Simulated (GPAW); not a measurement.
All by GPAW, PBE, RPA, without spin-orbit coupling, without spin polarisation; meshes and broadenings differ.

**Question.** Order these by electronic dielectric constant ε∞ (mean of the axes), highest first.
A. BaO (Fm-3m), 20.8 Å³ an atom
B. Li2O (Fm-3m), 8.2 Å³ an atom
C. BaF2 (Fm-3m), 19.9 Å³ an atom
D. BaTiO3 (P4/mmm), 12.9 Å³ an atom

**Answer.** D (6.13), A (4.08), B (2.68), C (2.24).

For reference: BaTiO3, ε∞ = 6.14 along the first axis, strongest peak along the first axis at 4.01 eV; BaO, ε∞ = 4.08 along the first axis, strongest peak along the first axis at 7.61 eV; Li2O, ε∞ = 2.68 along the first axis, strongest peak along the first axis at 7.40 eV; BaF2, ε∞ = 2.24 along the first axis, strongest peak along the first axis at 9.80 eV.

Measured cost of this study's runs, whether or not they are used above (GPAW, PBE, cutoff 500 eV), on shared hosts:

| run | formula | atoms | k-mesh | local-field cutoff | hardware | runs | wall time |
| --- | --- | --- | --- | --- | --- | --- | --- |
| SCF | BaTiO3 | 5 | 6×6×6 | – | 1 thread of Arm Neoverse V2 | 1 | 35 s |
| states at fixed density | BaTiO3 | 5 | 8×8×8 | – | 1 thread of Arm Neoverse V2 | 1 | 4.4 min |
| dielectric function | BaTiO3 | 5 | 8×8×8 | 50 eV | 1 thread of Arm Neoverse V2 | 1 | 32 s |
| SCF | BaO | 2 | 7×7×7 | – | 1 thread of Arm Neoverse V2 | 7 | 4.3 to 6.2 s each |
| states at fixed density | BaO | 2 | 11×11×11 | – | 1 thread of Arm Neoverse V2 | 7 | 30 to 49 s each |
| dielectric function | BaO | 2 | 11×11×11 | 50 eV | 1 thread of Arm Neoverse V2 | 1 | 8.5 s |
| SCF | Li2O | 3 | 8×8×8 | – | 1 thread of Arm Neoverse V2 | 1 | 4.2 s |
| states at fixed density | Li2O | 3 | 12×12×12 | – | 1 thread of Arm Neoverse V2 | 1 | 16 s |
| dielectric function | Li2O | 3 | 12×12×12 | 60 eV | 1 thread of Arm Neoverse V2 | 1 | 3.3 s |
| SCF | BaF2 | 3 | 6×6×6 | – | 1 thread of Intel Xeon Platinum 8375C at 2.90GHz (Ice Lake) | 6 | 6.6 to 9.9 s each |
| states at fixed density | BaF2 | 3 | 8×8×8 | – | 1 thread of Intel Xeon Platinum 8375C at 2.90GHz (Ice Lake) | 6 | 36 to 71 s each |
| dielectric function | BaF2 | 3 | 8×8×8 | 50 eV | 1 thread of Intel Xeon Platinum 8375C at 2.90GHz (Ice Lake) | 1 | 8.6 s |

Each time is that of one step. Some steps read the files of earlier runs, which need not all be listed here.
